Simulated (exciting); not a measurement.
**Pb L₃-edge absorption of PbF2 (Fluorocronite), all-electron BSE**

How far do the exchange and direct terms reshape the Pb L₃ edge of PbF2 (Fluorocronite)?

Calculated with exciting sodium; X-ray absorption, core-level Bethe-Salpeter equation, exchange and statically screened direct term, Tamm-Dancoff, all-electron LAPW+lo PBEsol.

The database entry behind the starting cell differs from later determinations by our own check (0.1 to 0.3 % short, probably kX units), so it need not match the best structure at ambient conditions.

## Step 1: Starting point

Symmetry: Fm-3m, No. 225, cubic system. Conventional cell: a = 5.927 Å, b = 5.927 Å, c = 5.927 Å, α = 90.00°, β = 90.00°, γ = 90.00°. Pb has 8 F at 2.57 Å nearest. F has 4 Pb at 2.57 Å nearest. Farther neighbours and most contacts between anions are not listed.

Structure file:

```xyz
3
Lattice="0.0000 2.9637 2.9637 2.9637 0.0000 2.9637 2.9637 2.9637 0.0000" Properties=species:S:1:pos:R:3 pbc="T T T"
Pb    0.0000    0.0000    0.0000
F     4.4455    4.4455    4.4455
F     1.4818    1.4818    1.4818
```

Differences between curves are given as r.m.s. difference over r.m.s. height.

## Step 2: The self-consistent potential

The species files are the program's own, with muffin-tin radii set in the input.

The input, input.xml:

```
<input>
  <title>PbF2</title>
  <structure speciespath="." autormt="false" epslat="1.0e-5">
    <crystal>
      <basevect>0.0000000000 5.6005057255 5.6005057255</basevect>
      <basevect>5.6005057255 0.0000000000 5.6005057255</basevect>
      <basevect>5.6005057255 5.6005057255 0.0000000000</basevect>
    </crystal>
    <species speciesfile="Pb.xml" rmt="2.300">
      <atom coord="0.0000000000 0.0000000000 0.0000000000"/>
    </species>
    <species speciesfile="F.xml" rmt="2.300">
      <atom coord="0.7500000000 0.7500000000 0.7500000000"/>
      <atom coord="0.2500000000 0.2500000000 0.2500000000"/>
    </species>
  </structure>
  <groundstate do="fromscratch" xctype="GGA_PBE_SOL" ngridk="4 4 4" rgkmax="7" gmaxvr="14" nempty="8" swidth="0.001" maxscl="100" epsengy="1e-5"/>
</input>
```

Run with:

```console
OMP_NUM_THREADS=1 mpirun -n 2 exciting
```

Numbers of over 12 decimals in the logs are rounded to 6 here.

What it wrote:

```text
EXCITING SODIUM started
********************************************************************************
* Ground-state run starting from atomic densities                              *
********************************************************************************
+ Starting initialization                                                      +
[... lattice and species ...]
 Spin treatment                             :    spin-unpolarised
 Number of Bravais lattice symmetries       :      48
[...]
+ Self-consistent loop stopped                                                 +
 STATE.OUT is written
********************************************************************************
* Groundstate module stopped                                                   *
********************************************************************************
 Total time spent (seconds)                 :        20.88
- CAUTION! Warnings have been written in file WARNING.OUT !                    -
| EXCITING SODIUM stopped                                                      =
[key lines of the parts left out:]
Total energy                               :    -21122.32732558
Fermi energy                               :         0.09897708
```

It took 22 s on 2 MPI ranks of Arm Neoverse V1, shared host.

The warnings file holds hints only, no warning.

The mesh shows a gap of 4.29 eV. Core levels (Dirac, from the valence top):

```
atom  level  energy (eV)
  Pb  3s1/2      -3765.5
  Pb  3p1/2      -3484.1
  Pb  3p3/2      -2995.8
  Pb  3d3/2      -2533.6
  Pb  3d5/2      -2429.7
  Pb  4s1/2       -846.8
  Pb  4p1/2       -725.1
  Pb  4p3/2       -605.5
  Pb  4d3/2       -407.4
  Pb  4d5/2       -385.0
  Pb  4f5/2       -128.5
  Pb  4f7/2       -123.5
  Pb  5s1/2       -136.9
  Pb  5p1/2        -95.4
  Pb  5p3/2        -73.0
```

## Step 3: A richer basis for the empty states

Each species file gets more local orbitals, built from u and its energy derivative at 0.15 Ha and u at 0.9 Ha.

input.xml is that of step 2.

The input, SPECIES.xml, added lines:

```
<lo l="L">  <!-- L = 0, 1, 2, and 3 from Cs on -->
  <wf matchingOrder="0" trialEnergy="0.1500" searchE="false"/>
  <wf matchingOrder="1" trialEnergy="0.1500" searchE="false"/>
  <wf matchingOrder="0" trialEnergy="0.9000" searchE="false"/>
</lo>
```

Run with:

```console
OMP_NUM_THREADS=1 mpirun -n 2 exciting
```

What it wrote:

```text
EXCITING SODIUM started
********************************************************************************
* Ground-state run starting from atomic densities                              *
********************************************************************************
+ Starting initialization                                                      +
[... lattice and species ...]
 Spin treatment                             :    spin-unpolarised
 Number of Bravais lattice symmetries       :      48
[...]
+ Self-consistent loop stopped                                                 +
 STATE.OUT is written
********************************************************************************
* Groundstate module stopped                                                   *
********************************************************************************
 Total time spent (seconds)                 :        22.79
- CAUTION! Warnings have been written in file WARNING.OUT !                    -
| EXCITING SODIUM stopped                                                      =
[key lines of the parts left out:]
Total energy                               :    -21122.32863327
Fermi energy                               :         0.09969313
```

Run time: 24 s. Hardware: 2 MPI ranks.

Against the first ground state the total energy moves by -12 meV an atom and the gap by -0.01 eV.

## Step 4: Screening, kernels and BSE for Pb atom 1

The absorber has 8 F at 2.57 Å (cubic, site symmetry m-3m).

Edit input.xml of step 3 so:

```diff
@@ -16,3 +16,19 @@
   </structure>
-  <groundstate do="fromscratch" xctype="GGA_PBE_SOL" ngridk="4 4 4" rgkmax="7" gmaxvr="14" nempty="8" swidth="0.001" maxscl="100" epsengy="1e-5"/>
+  <groundstate do="skip" xctype="GGA_PBE_SOL" ngridk="4 4 4" rgkmax="7" gmaxvr="14" nempty="8" swidth="0.001" maxscl="100" epsengy="1e-5"/>
+  <xs xstype="BSE" ngridk="4 4 4" ngridq="4 4 4" vkloff="0.097 0.273 0.493" rgkmax="7" nempty="24" gqmax="3" lmaxapwwf="5" lmaxemat="3" broad="0.10657" tevout="true">
+    <energywindow intv="473.702 475.319" points="439"/>
+    <screening screentype="full" nempty="43"/>
+    <BSE xas="true" xasspecies="1" xasatom="1" xasedge="L3" bsetype="singlet" nstlxas="1 20"/>
+    <qpointset>
+      <qpoint>0 0 0</qpoint>
+    </qpointset>
+    <plan>
+      <doonly task="xsgeneigvec"/>
+      <doonly task="writepmatxs"/>
+      <doonly task="scrgeneigvec"/>
+      <doonly task="scrwritepmat"/>
+      <doonly task="screen"/>
+      <doonly task="scrcoulint"/>
+    </plan>
+  </xs>
 </input>
```

The input, input.xml for the exchange start (cutoff and plan only):

```
  gqmax="2"
  <plan>
    <doonly task="exccoulint"/>
  </plan>
```

The input, input.xml for the last start (plan only):

```
  <plan>
    <doonly task="bse"/>
  </plan>
```

Run with:

```console
OMP_NUM_THREADS=1 mpirun -n 2 exciting
OMP_NUM_THREADS=1 mpirun -n 2 exciting
OMP_NUM_THREADS=2 exciting
```

What it wrote:

```text
| EXCITING SODIUM started for task xsgeneigvec ( 301)                          =
One-shot GS runs for BSE calculations
One-shot GS runs for k+qmt/2 grids
Info(xsgeneigvec): Generating eigenvectors for Q-point      1
Info(xsgeneigvec): Generation of eigenvectors finished
| EXCITING SODIUM started for task writepmatxs ( 320)                          =
Info(writepmatxs): Momentum matrix elements finished
| EXCITING SODIUM started for task scrgeneigvec ( 401)                         =
One-shot GS runs for BSE calculations
One-shot GS runs for k+qmt/2 grids
[...]
Info(setup_bse_block): Setting up RR part of hamiltonian
Info(setup_bse_block): Singlet spin state
Info(bse): Diagonalizing RR Hamiltonian (TDA)
Info(bse): Invoking Lapack routine ZHEEVR
      5120 eigen solutions found in the interval:
         i1=       1 i2=    5120
Info(bse): Writing excition energies and oscillator strengths to text file.
Info(makespectrum_dist): Making spectrum using formula for coupling with time reversed AR basis.
Info(makespectrum_dist): Using formalism for vanishing momentum transfer.
Info(writederived): Writing quantities derived from the macroscopic dielectric function.
Info(bselauncher): Spectrum finished for iqmt=  1
Info(bselauncher): All done for BSE type singlet
```

Wall time 24 min (2 MPI ranks).

Wall time by task: xsgeneigvec 6.5 s, writepmatxs 15 s, scrgeneigvec 3.7 s, scrwritepmat 3.1 s, screen 94 s, scrcoulint 5.9 min, exccoulint 14 min, bse 2 min.

The Pb L₃ spectrum of Pb atom 1 (energy from the Kohn–Sham onset, core level to the lowest empty state found on the meshes used, 12902.08 eV; the ground-state mesh sets it, and the shifted mesh has its lowest transition 0.11 eV above it; Im ε scaled to the maximum of the singlet run; cut below the end of the band set):

```
E (eV)  Im ε
 -11.5  0.04
 -11.0  0.04
 -10.5  0.04
 -10.0  0.04
  -9.5  0.04
  -9.0  0.05
  -8.5  0.05
  -8.0  0.05
  -7.5  0.06
  -7.0  0.06
  -6.5  0.06
  -6.0  0.07
  -5.5  0.07
  -5.0  0.08
  -4.5  0.08
  -4.0  0.09
  -3.5  0.10
  -3.0  0.11
  -2.5  0.12
  -2.0  0.13
  -1.5  0.15
  -1.0  0.16
  -0.5  0.18
   0.0  0.20
   0.5  0.22
   1.0  0.25
   1.5  0.28
   2.0  0.31
   2.5  0.35
   3.0  0.39
   3.5  0.43
   4.0  0.48
   4.5  0.53
   5.0  0.57
   5.5  0.62
   6.0  0.68
   6.5  0.74
   7.0  0.81
   7.5  0.87
   8.0  0.93
   8.5  0.98
   9.0  1.00
   9.5  0.99
  10.0  0.97
  10.5  0.94
  11.0  0.91
  11.5  0.88
  12.0  0.85
  12.5  0.83
  13.0  0.82
  13.5  0.82
  14.0  0.82
  14.5  0.82
  15.0  0.82
  15.5  0.82
  16.0  0.81
  16.5  0.79
  17.0  0.77
  17.5  0.73
  18.0  0.70
  18.5  0.66
```

Maxima (height): 9.2 eV (1.00).

The Hamiltonian has 5120 rows. The lowest groups of eigenvalues and the brightest ones, on the scale above (the program counts from the shifted mesh's onset, 0.11 eV higher). Core spinors bring spin-forbidden partners, so dark means forbidden by spin or by symmetry, and the shifted mesh splits states that symmetry would keep together:

```
energy (eV)  states within 10 meV  relative strength
     -1.973                    12               dark
     -0.516                     4              0.012
     -0.386                     4              0.026
     -0.364                     4             0.0034
     -0.330                     4             0.0032
     -0.309                     4             0.0067
      4.002                     4               0.64
      4.015                     4               0.59
      8.068                     4               1.00
      8.267                     4               0.88
      8.612                     4               0.71
      8.675                     4               0.82
      8.813                     8               0.78
```

## Step 5: Independent particles

Edit input.xml of step 4 so:

```diff
@@ -20,3 +20,3 @@
     <screening screentype="full" nempty="43"/>
-    <BSE xas="true" xasspecies="1" xasatom="1" xasedge="L3" bsetype="singlet" nstlxas="1 20"/>
+    <BSE xas="true" xasspecies="1" xasatom="1" xasedge="L3" bsetype="IP" nstlxas="1 20"/>
     <qpointset>
@@ -25,8 +25,3 @@
     <plan>
-      <doonly task="xsgeneigvec"/>
-      <doonly task="writepmatxs"/>
-      <doonly task="scrgeneigvec"/>
-      <doonly task="scrwritepmat"/>
-      <doonly task="screen"/>
-      <doonly task="scrcoulint"/>
+      <doonly task="bse"/>
     </plan>
```

Run with:

```console
OMP_NUM_THREADS=2 exciting
```

What it wrote:

```text
| EXCITING SODIUM started for task bse ( 445)                                  =
Info(bselauncher): Init time:    1.307209
Info(bselauncher): Setting up and diagonalizing BSE Hamiltonian.
Info(bselauncher): Using momentum transfer vectors from list :   1 to  1
Info(bselauncher): Distributing qmt-points over   1 processes.
Info(bselauncher): BSE type: IP
Info(bselauncher): Momentum transfer list index: iqmt=  1
Info(bselauncher): Momentum transfer: vqmtl=   0.000   0.000   0.000
Info(bse): Inspecting occupations...
Info(setranges_modxs): Number of non-reduced k-points:       64
[...]
highest unoccupied state:  34
  Opening gap with a scissor of:      0.000/H      0.000/eV
Info(select_transitions): Number of participating transitions:    5120
Info(bse): Selecting transitions...
Info(bse):bsegap (eV): 12902.188523
Info(bse): IP requested, nothing much to do
Info(bse): Writing excition energies and oscillator strengths to text file.
Info(makespectrum_dist): Making spectrum using formula for coupling with time reversed AR basis.
Info(makespectrum_dist): Using formalism for vanishing momentum transfer.
Info(writederived): Writing quantities derived from the macroscopic dielectric function.
Info(bselauncher): Spectrum finished for iqmt=  1
Info(bselauncher): All done for BSE type IP
```

The job ended after 3 s (2 threads).

Maxima (height): no clear maximum. Against the singlet run the r.m.s. difference is 36 %. Moving the earlier curve by +4.2 eV leaves 13 %. The highest maximum lies at 18.5 eV (0.99), against 9.2 eV (1.00).

## Step 6: Exchange alone

Edit input.xml of step 5 so:

```diff
@@ -20,3 +20,3 @@
     <screening screentype="full" nempty="43"/>
-    <BSE xas="true" xasspecies="1" xasatom="1" xasedge="L3" bsetype="IP" nstlxas="1 20"/>
+    <BSE xas="true" xasspecies="1" xasatom="1" xasedge="L3" bsetype="RPA" nstlxas="1 20"/>
     <qpointset>
```

Run with:

```console
OMP_NUM_THREADS=2 exciting
```

What it wrote:

```text
| EXCITING SODIUM started for task bse ( 445)                                  =
Info(bselauncher): Init time:    1.315289
Info(bselauncher): Setting up and diagonalizing BSE Hamiltonian.
Info(bselauncher): Using momentum transfer vectors from list :   1 to  1
Info(bselauncher): Distributing qmt-points over   1 processes.
Info(bselauncher): BSE type: RPA
Info(bselauncher): Momentum transfer list index: iqmt=  1
Info(bselauncher): Momentum transfer: vqmtl=   0.000   0.000   0.000
Info(bse): Inspecting occupations...
Info(setranges_modxs): Number of non-reduced k-points:       64
[...]
Info(setup_bse_block): Setting up RR part of hamiltonian
Info(setup_bse_block): Using RPA approximation
Info(bse): Diagonalizing RR Hamiltonian (TDA)
Info(bse): Invoking Lapack routine ZHEEVR
      5120 eigen solutions found in the interval:
         i1=       1 i2=    5120
Info(bse): Writing excition energies and oscillator strengths to text file.
Info(makespectrum_dist): Making spectrum using formula for coupling with time reversed AR basis.
Info(makespectrum_dist): Using formalism for vanishing momentum transfer.
Info(writederived): Writing quantities derived from the macroscopic dielectric function.
Info(bselauncher): Spectrum finished for iqmt=  1
Info(bselauncher): All done for BSE type RPA
```

Wall time 2 min (2 threads).

Maxima (height): no clear maximum. The spectrum is that of the independent-particle run within 1 %.

## Step 7: From independent particles to the full kernel

```
  level  curve passes 0.15 (eV)  highest maximum (eV)  its height
     IP                     2.4                  18.5        0.99
    RPA                     2.4                  18.5        0.99
singlet                    -1.4                   9.2        1.00
```

```
E (eV)    IP   RPA  singlet
 -11.0  0.03  0.03     0.04
 -10.0  0.03  0.03     0.04
  -9.0  0.03  0.03     0.05
  -8.0  0.03  0.03     0.05
  -7.0  0.04  0.04     0.06
  -6.0  0.04  0.04     0.07
  -5.0  0.05  0.05     0.08
  -4.0  0.05  0.05     0.09
  -3.0  0.06  0.06     0.11
  -2.0  0.07  0.07     0.13
  -1.0  0.08  0.08     0.16
   0.0  0.10  0.10     0.20
   1.0  0.12  0.12     0.25
   2.0  0.14  0.14     0.31
   3.0  0.17  0.17     0.39
   4.0  0.21  0.21     0.48
   5.0  0.26  0.26     0.57
   6.0  0.32  0.32     0.68
   7.0  0.38  0.38     0.81
   8.0  0.47  0.47     0.93
   9.0  0.57  0.57     1.00
  10.0  0.68  0.68     0.97
  11.0  0.75  0.75     0.91
  12.0  0.79  0.79     0.85
  13.0  0.81  0.81     0.82
  14.0  0.82  0.82     0.82
  15.0  0.85  0.85     0.82
  16.0  0.90  0.90     0.81
  17.0  0.95  0.95     0.77
  18.0  0.98  0.98     0.70
```

## Step 8: What came out

```yaml
absorber_and_edge: Pb L₃, atom 1
surroundings: 8 F at 2.57 Å (cubic, site symmetry m-3m)
first_bright_state: 4.00 eV from the Kohn–Sham onset, on this mesh
highest_maximum: 9.2 eV
cost_of_the_bse_run: 24 min on 2 MPI ranks of Arm Neoverse V1, shared host; the last task ran on as many threads
```

What this shows: Is a core exciton bound? No bright one: the first bright state (over 5 % of the brightest) lies at 4.00 eV from the Kohn–Sham onset and at 3.90 eV from the lowest bare transition of its own mesh; weaker or dark states reach down to -1.97 eV. Exchange alone changes the independent-particle spectrum by 0.0 % r.m.s. Binding energies aren't converged on 64 k points, and fine structure above the first lines is partly noise of the mesh. The kernel cutoff is low for a compact core orbital, so the effect of exchange is a lower bound. The zero comes from the unshifted 4×4×4 ground-state mesh; it is exact only where the band minimum lies on that mesh. The conduction states carry no spin here, so the exchange coupling to the spinor core hole is only partly held. This core level is treated alone, with no coupling to its spin–orbit partner. The Kohn–Sham onset, 12902 eV, is no photon energy (tabulated edge of the element: 13035 eV): the scale needs a rigid shift. No quasiparticle correction widens the gap or stretches the bands. Vibrations and energy-dependent lifetimes are left out. The structure is a published determination, not relaxed.

[Banner, clock and machine lines of the logs are left out without a mark of their own.]

[Logs are printed without paths, hosts, clocks, repeated set-up lines and the standing remarks that a program may print on its own settings, such as how far it seeks lower states.]

[Hosts, paths, dates, database ids (printed as entryN), source tags and the programs' standing remarks are cut or masked in the printed files.]
